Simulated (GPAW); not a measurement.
# S K ELNES/XANES of CaS (Oldhamite, Fm-3m) from DFT, part 3 of 3

How does the S K edge of CaS (Oldhamite, Fm-3m) move when the bonds are compressed or stretched?

GPAW 26.7.0; X-ray absorption from dipole matrix elements to empty bands, plane-wave PAW PBE.

So far. Step 4 (Spectrum with FCH, S atom 2): The hole costs E(hole) − E(ground) = 2476.33 eV, and the lowest empty level of the hole cell on the spectrum's mesh lies at 6.72 eV, which puts the zero at 2483.06 eV. One term is added: -16.94 eV, since the hole is spin-paired here and a spin-polarised one costs that much less in the free atom (computed apart). The photon energy is then 2466.12 eV. The functional and the charged cell's background leave an error of a few eV in such absolute values.

The database entry behind the starting cell differs from later determinations by our own check (0.1 to 0.3 % short, probably kX units), so it need not match the best structure at ambient conditions.

## (8) Spectrum with FCH, S atom 2

Shorter bonds are expected to push antibonding states and scattering resonances up, and longer ones down; the cell is scaled to test that.

Changed against the first core-hole run: volume scale from 1 to 1.06.

Input file xas.py:

```python
import numpy as np
from ase import Atoms
from ase.parallel import parprint, paropen
from gpaw import GPAW, PW, FermiDirac, Mixer, MixerDif, setup_paths
from gpaw.test import gen
setup_paths.insert(0, '.')
gen('S', name='fch1s', xcname='PBE', corehole=(1, 0, 1), write_xml=True)
from gpaw.mpi import world
world.barrier()

atoms = Atoms('Ca4S4',
    cell=[[0, 0, 5.79751851],
     [5.79751851, 0, 0],
     [0, 5.79751851, 0]],
    scaled_positions=[[0, 0, 0],
     [0, 0.5, 0.5],
     [0.5, 0.5, 0],
     [0.5, 0, 0.5],
     [0.5, 0.5, 0.5],
     [0.5, 0, 0],
     [0, 0, 0.5],
     [0, 0.5, 0]],
    pbc=True)
atoms.calc = calc = GPAW(legacy_gpaw=True, mode=PW(430), xc='PBE', setups={4: 'fch1s'},
    kpts={'size': (3, 3, 3), 'gamma': True}, occupations=FermiDirac(0.02),
    charge=0, mixer=Mixer(0.1, 5, 50), maxiter=150,
    convergence={'density': 0.0001}, txt='scf.txt')
energy = atoms.get_potential_energy() + calc.get_reference_energy()
ef = calc.get_fermi_level()
out = dict(energy=energy, fermi=ef, forces=atoms.get_forces().tolist())
parprint(f'all-electron energy {energy:.4f} eV, Fermi level {ef:.4f} eV')
ev = np.array([[calc.get_eigenvalues(k, s) for k in range(len(calc.get_ibz_k_points()))] for s in range(calc.get_number_of_spins())])
out['homo'], out['lumo'], out['counts'] = ev[ev < ef].max(), ev[ev > ef].min(), sorted(set((ev < ef).sum((0, 2)).tolist()))
out['filled'] = (ev[:, 0] < ef).sum(1).tolist()

from ase.units import Ha
from gpaw.xas import dipole_matrix_elements
nb = int(calc.get_number_of_electrons() / 2) + 119
top, nb = nb, nb + 8 + nb // 12
nscf = calc.fixed_density(kpts={'size': (4, 4, 4), 'gamma': True}, nbands=nb,
    convergence={'bands': top, 'eigenstates': 1e-5}, maxiter=60, txt='nscf.txt')
cell = atoms.cell.array
ops = [cell.T @ U.T @ np.linalg.inv(cell.T) for U in nscf.wfs.kd.symmetry.op_scc]
filled = [32]  # bands filled in the ground state, by spin
E = np.arange(-6, 34, 0.1)
fwhm = np.interp(E, [4, 25], [0.9, 3.5])
Y, X, zero, highest = 0, 0, 1e9, 1e9
for spin in range(nscf.get_number_of_spins()):
    wfs = nscf.wfs
    A = dipole_matrix_elements(wfs.setups[4])
    eps = np.zeros((wfs.kd.nibzkpts, nb))
    d = np.zeros((3, A.shape[1], wfs.kd.nibzkpts, nb), complex)
    for kpt in wfs.kpt_u:
        if kpt.s == spin and 4 in kpt.P_ani:
            eps[kpt.k] = kpt.eps_n * Ha
            d[:, :, kpt.k] = (kpt.weight * wfs.nspins / 2) ** 0.5 * np.inner(A, kpt.P_ani[4])
    world.sum(eps)
    world.sum(d)
    T = np.einsum('amkn,bmkn->abkn', d, d.conj()).real
    T = sum(np.einsum('ai,ijkn,bj->abkn', R, T, R) for R in ops) / len(ops)
    empty = np.ones_like(eps, bool) & (np.arange(nb) >= filled[spin])
    zero, highest = min(zero, eps[empty].min()), min(highest, eps[:, top - 1].min())
    lines = [(eps, T, empty)] if spin == 0 else lines + [(eps, T, empty)]
for eps, T, empty in lines:
    f = np.einsum('aakn->akn', T).reshape(3, -1)
    x = eps.ravel() - zero
    w = np.interp(x, E, fwhm) / 2.35482
    g = np.exp(-0.5 * ((E[:, None] - x) / w) ** 2) / (w * (2 * np.pi) ** 0.5)
    Y = Y + (f * empty.ravel()) @ g.T
    X = X + (f * ~empty.ravel()) @ g.T
out.update(E=E.round(2).tolist(), xas=Y.tolist(), xes=X.tolist(), zero=zero, valid=highest - zero, nk=len(eps), nb=nb)
for i in range(0, len(E), 10):
    parprint(f'{E[i]:7.2f}', *(f'{v:10.3e}' for v in Y[:, i]))
import json
with paropen('out.json', 'w') as f:
    json.dump(out, f)
```

On the command line:

```console
OMP_NUM_THREADS=1 mpirun -n 2 gpaw python xas.py
```

Numbers of over 12 decimals in the logs are rounded to 6 here.

The program printed:

```text
Input parameters:
  convergence: {density: 0.0001}
  kpts: {gamma: True,
         size: (3, 3, 3)}
  maxiter: 150
  mixer: {backend: pulay,
          beta: 0.1,
          method: separate,
          nmaxold: 5,
          weight: 50}
  mode: {ecut: 430.0,
         name: pw}
  occupations: {fixmagmom: False,
                name: fermi-dirac,
                width: 0.02}
  setups: {4: fch1s}
  xc: PBE

Initialize ...

[...]
*p    :     0.281008
*d    :     0.000000
--------------------------------

Diagonalizing with gridspacing h=0.050

state   all-electron     PAW
-------------------------------
3s:      -1.143740    -1.144551
3p:      -0.718992    -0.719674
*d:                   -0.150764
*f:                   -0.016520
-------------------------------
all-electron energy -115038.8214 eV, Fermi level 5.0610 eV
[...]
32.00  1.553e-06  1.553e-06  1.553e-06
  33.00  1.499e-06  1.499e-06  1.499e-06
[key lines of the parts left out:]
Converged after 20 iterations.
Dipole moment: (-0.000000, -0.000000, -0.000000) |e|*Ang
Free energy:    -59.010710
Fermi level: 5.06105
```

Elapsed: 70 s, on 2 MPI ranks of Arm Neoverse V2, shared host; peak memory 0.31 GiB; 2.3 min of CPU time.

```csv
E (eV),first run,this run
-2.0,0.00,0.00
-1.0,0.00,0.00
0.0,0.02,0.03
1.0,0.35,0.37
2.0,0.68,1.03
3.0,2.36,2.19
4.0,1.25,1.73
5.0,1.57,0.90
6.0,0.89,1.37
7.0,2.02,2.19
8.0,1.62,0.93
9.0,0.59,0.36
10.0,0.32,0.40
11.0,0.64,0.73
12.0,0.79,0.69
13.0,0.71,0.73
14.0,0.78,0.93
15.0,1.02,1.19
16.0,1.23,1.16
17.0,1.08,0.88
18.0,0.83,0.83
19.0,0.82,0.93
20.0,0.91,0.95
21.0,0.93,0.90
22.0,0.89,1.00
23.0,1.00,1.32
24.0,1.32,1.62
25.0,1.66,1.62
26.0,1.72,1.33
27.0,1.45,0.98
28.0,1.08,0.77
```

Against the first run the r.m.s. difference is 26 %. A shift of -0.4 eV leaves 9 %. The highest intensity below 16 eV goes from 3.1 eV (2.43) to 2.8 eV (2.41).

The photon energy of the zero moves by +0.09 eV.

## (9) Supercell without a hole, the energy reference

The cell changes for the next run, so it gets a reference energy of its own.

The cell differs from the one that the last finished run ended in (a 5.798 → 5.852 Å, b 5.798 → 5.852 Å, c 5.798 → 5.852 Å).

Input file scf.py:

```python
import numpy as np
from ase import Atoms
from ase.parallel import parprint, paropen
from gpaw import GPAW, PW, FermiDirac, Mixer, MixerDif, setup_paths
from gpaw.test import gen
setup_paths.insert(0, '.')
gen('S', name='nch1s', xcname='PBE', corehole=(1, 0, 0), write_xml=True)
from gpaw.mpi import world
world.barrier()

atoms = Atoms('Ca4S4',
    cell=[[0, 0, 5.85170406],
     [5.85170406, 0, 0],
     [0, 5.85170406, 0]],
    scaled_positions=[[0, 0, 0],
     [0, 0.5, 0.5],
     [0.5, 0.5, 0],
     [0.5, 0, 0.5],
     [0.5, 0.5, 0.5],
     [0.5, 0, 0],
     [0, 0, 0.5],
     [0, 0.5, 0]],
    pbc=True)
atoms.calc = calc = GPAW(legacy_gpaw=True, mode=PW(430), xc='PBE', setups={4: 'nch1s'},
    kpts={'size': (3, 3, 3), 'gamma': True}, occupations=FermiDirac(0.02),
    charge=0, mixer=Mixer(0.1, 5, 50), maxiter=150,
    convergence={'density': 0.0001}, txt='scf.txt')
energy = atoms.get_potential_energy() + calc.get_reference_energy()
ef = calc.get_fermi_level()
out = dict(energy=energy, fermi=ef, forces=atoms.get_forces().tolist())
parprint(f'all-electron energy {energy:.4f} eV, Fermi level {ef:.4f} eV')
ev = np.array([[calc.get_eigenvalues(k, s) for k in range(len(calc.get_ibz_k_points()))] for s in range(calc.get_number_of_spins())])
out['homo'], out['lumo'], out['counts'] = ev[ev < ef].max(), ev[ev > ef].min(), sorted(set((ev < ef).sum((0, 2)).tolist()))
out['filled'] = (ev[:, 0] < ef).sum(1).tolist()
import json
with paropen('out.json', 'w') as f:
    json.dump(out, f)
```

On the command line:

```console
OMP_NUM_THREADS=1 mpirun -n 2 gpaw python scf.py
```

The program printed:

```text
Input parameters:
  convergence: {density: 0.0001}
  kpts: {gamma: True,
         size: (3, 3, 3)}
  maxiter: 150
  mixer: {backend: pulay,
          beta: 0.1,
          method: separate,
          nmaxold: 5,
          weight: 50}
  mode: {ecut: 430.0,
         name: pw}
  occupations: {fixmagmom: False,
                name: fermi-dirac,
                width: 0.02}
  setups: {4: nch1s}
  xc: PBE

Initialize ...

[...]
3s(2) :    -0.634076     1.192540
*s    :     0.365924
3p(4) :    -0.257545     0.999977
*p    :     0.742455
*d    :     0.000000
--------------------------------

Diagonalizing with gridspacing h=0.050

state   all-electron     PAW
-------------------------------
3s:      -0.634076    -0.634693
3p:      -0.257545    -0.257957
*d:                    0.042231
*f:                    0.074234
-------------------------------
all-electron energy -117515.5249 eV, Fermi level 4.7272 eV
[key lines of the parts left out:]
Converged after 22 iterations.
Dipole moment: (-0.000000, -0.000000, 0.000000) |e|*Ang
Free energy:    -41.568064
Fermi level: 4.72716
```

It took 12 s on 2 MPI ranks; peak memory 0.21 GiB.

Reference energy: -117515.525 eV with the cores included.

## (10) Spectrum with FCH, S atom 2

Shorter bonds are expected to push antibonding states and scattering resonances up, and longer ones down; the cell is scaled to test that.

Changed against the first core-hole run: volume scale from 1 to 1.09.

xas.py: that of step 8 with these lines changed.

```diff
@@ -11,5 +11,5 @@
 atoms = Atoms('Ca4S4',
-    cell=[[0, 0, 5.79751851],
-     [5.79751851, 0, 0],
-     [0, 5.79751851, 0]],
+    cell=[[0, 0, 5.85170406],
+     [5.85170406, 0, 0],
+     [0, 5.85170406, 0]],
     scaled_positions=[[0, 0, 0],
@@ -37,3 +37,3 @@
 from gpaw.xas import dipole_matrix_elements
-nb = int(calc.get_number_of_electrons() / 2) + 119
+nb = int(calc.get_number_of_electrons() / 2) + 122
 top, nb = nb, nb + 8 + nb // 12
```

On the command line:

```console
OMP_NUM_THREADS=1 mpirun -n 2 gpaw python xas.py
```

The program printed:

```text
Input parameters:
  convergence: {density: 0.0001}
  kpts: {gamma: True,
         size: (3, 3, 3)}
  maxiter: 150
  mixer: {backend: pulay,
          beta: 0.1,
          method: separate,
          nmaxold: 5,
          weight: 50}
  mode: {ecut: 430.0,
         name: pw}
  occupations: {fixmagmom: False,
                name: fermi-dirac,
                width: 0.02}
  setups: {4: fch1s}
  xc: PBE

Initialize ...

[...]
*p    :     0.281008
*d    :     0.000000
--------------------------------

Diagonalizing with gridspacing h=0.050

state   all-electron     PAW
-------------------------------
3s:      -1.143740    -1.144551
3p:      -0.718992    -0.719674
*d:                   -0.150764
*f:                   -0.016520
-------------------------------
all-electron energy -115038.5190 eV, Fermi level 4.7655 eV
[...]
32.00  1.551e-06  1.551e-06  1.551e-06
  33.00  1.540e-06  1.540e-06  1.540e-06
[key lines of the parts left out:]
Converged after 24 iterations.
Dipole moment: (0.000000, 0.000000, 0.000000) |e|*Ang
Free energy:    -58.708304
Fermi level: 4.76548
```

The job ended after 75 s (2 MPI ranks; peak memory 0.32 GiB; 2.5 min of CPU time).

```csv
E (eV),first run,this run
-2.0,0.00,0.00
-1.0,0.00,0.00
0.0,0.02,0.03
1.0,0.35,0.39
2.0,0.68,1.29
3.0,2.36,1.90
4.0,1.25,1.84
5.0,1.57,0.76
6.0,0.89,1.69
7.0,2.02,1.98
8.0,1.62,0.70
9.0,0.59,0.31
10.0,0.32,0.47
11.0,0.64,0.72
12.0,0.79,0.66
13.0,0.71,0.77
14.0,0.78,1.02
15.0,1.02,1.23
16.0,1.23,1.07
17.0,1.08,0.84
18.0,0.83,0.88
19.0,0.82,0.97
20.0,0.91,0.93
21.0,0.93,0.92
22.0,0.89,1.12
23.0,1.00,1.47
24.0,1.32,1.64
25.0,1.66,1.46
26.0,1.72,1.11
27.0,1.45,0.83
28.0,1.08,0.71
```

The scaled spectrum changes by 36 % r.m.s. A shift of -0.6 eV leaves 12 %. The highest intensity below 16 eV goes from 3.1 eV (2.43) to 2.6 eV (2.40).

The photon energy of the zero moves by +0.13 eV.

## (11) The volumes side by side

```csv
volume,nearest distance (Å),shift of the zero (eV),maximum 1 (eV above own zero),maximum 2 (eV above own zero),maximum 3 (eV above own zero),maximum 4 (eV above own zero)
1,2.843,+0.00,3.1,4.7,7.3,16.1
1.03,2.871,+0.05,2.9,4.4,7.1,15.8
1.06,2.899,+0.09,2.8,4.2,6.8,15.4
1.09,2.926,+0.13,2.6,4.0,6.6,15.1
```

The curves, each shifted by its zero's change so that they share one photon-energy axis, counted from the zero at V × 1:

```csv
E (eV),V × 1,V × 1.03,V × 1.06,V × 1.09
-2.0,0.00,0.00,0.00,0.00
-1.0,0.00,0.00,0.00,0.00
0.0,0.02,0.02,0.02,0.02
1.0,0.35,0.35,0.35,0.35
2.0,0.68,0.77,0.89,1.04
3.0,2.36,2.41,2.33,2.15
4.0,1.25,1.42,1.63,1.80
5.0,1.57,1.28,1.00,0.81
6.0,0.89,1.04,1.25,1.50
7.0,2.02,2.18,2.23,2.12
8.0,1.62,1.32,1.04,0.80
9.0,0.59,0.47,0.38,0.33
10.0,0.32,0.34,0.37,0.43
11.0,0.64,0.69,0.72,0.71
12.0,0.79,0.74,0.70,0.67
13.0,0.71,0.70,0.72,0.74
14.0,0.78,0.84,0.90,0.98
15.0,1.02,1.10,1.17,1.22
16.0,1.23,1.23,1.18,1.11
17.0,1.08,0.99,0.90,0.85
18.0,0.83,0.81,0.83,0.87
19.0,0.82,0.87,0.92,0.96
20.0,0.91,0.95,0.95,0.94
21.0,0.93,0.92,0.90,0.91
22.0,0.89,0.92,0.98,1.09
23.0,1.00,1.13,1.29,1.43
24.0,1.32,1.49,1.60,1.64
25.0,1.66,1.70,1.63,1.50
26.0,1.72,1.56,1.36,1.15
27.0,1.45,1.21,1.01,0.86
28.0,1.08,0.90,0.78,0.72
```

## (12) Summary of results

- absorber and edge: S K, atom 2 of the ground-state input (counted from 1)
- surroundings: 6 Ca at 2.84 Å (octahedral, site symmetry m-3m)
- highest intensity below 16 eV: 3.1 eV above the zero, height 2.43
- photon energy of the zero, with the added terms: 2466.1 eV (raw 2483.1 eV; uncertain by a few eV)

**Reading.** From V × 1 to V × 1.09 the nearest distance grows by 0.083 Å and the zero moves by +0.13 eV. Above their own zero, the maxima move from 3.1 to 2.6 eV, from 4.7 to 4.0 eV, from 7.3 to 6.6 eV and from 16.1 to 15.1 eV. The one highest in energy moves most, in the direction that the rule ΔE·R² ≈ constant for scattering resonances gives. The S K edge of atom 2, with 6 Ca at 2.84 Å (octahedral, site symmetry m-3m), has its highest intensity of the first 16 eV at 3.1 eV above the zero, near 2469 eV in photon energy (uncertain by a few eV), 2.4 times the mean level of the first 20 eV (Gaussian full width 0.9 eV up to 4 eV, rising linearly to 3.5 eV at 25 eV). The holes are only 5.7 Å apart, so the shape is probably not converged with cell size; no larger cell was run here. The mesh is coarse (0.28 Å⁻¹ between points), so small maxima may be mesh ripples. The structure is a published determination, not relaxed.

[Banner, clock and machine lines of the logs are left out without a mark of their own.]

[Logs are printed without paths, hosts, clocks, repeated set-up lines and the standing remarks that a program may print on its own settings, such as how far it seeks lower states.]

[Hosts, paths, dates, database ids (printed as entryN), source tags and the programs' standing remarks are cut or masked in the printed files.]

[Lists of maxima count a maximum above −3 eV only where it reaches 4 % of the highest in the window and stands out from its surroundings by 2 % of it (1.5 % where it reaches 55 %); shoulders and weaker maxima are passed over, and of the rest the first, up to two pre-edge ones and the few strongest are named.]
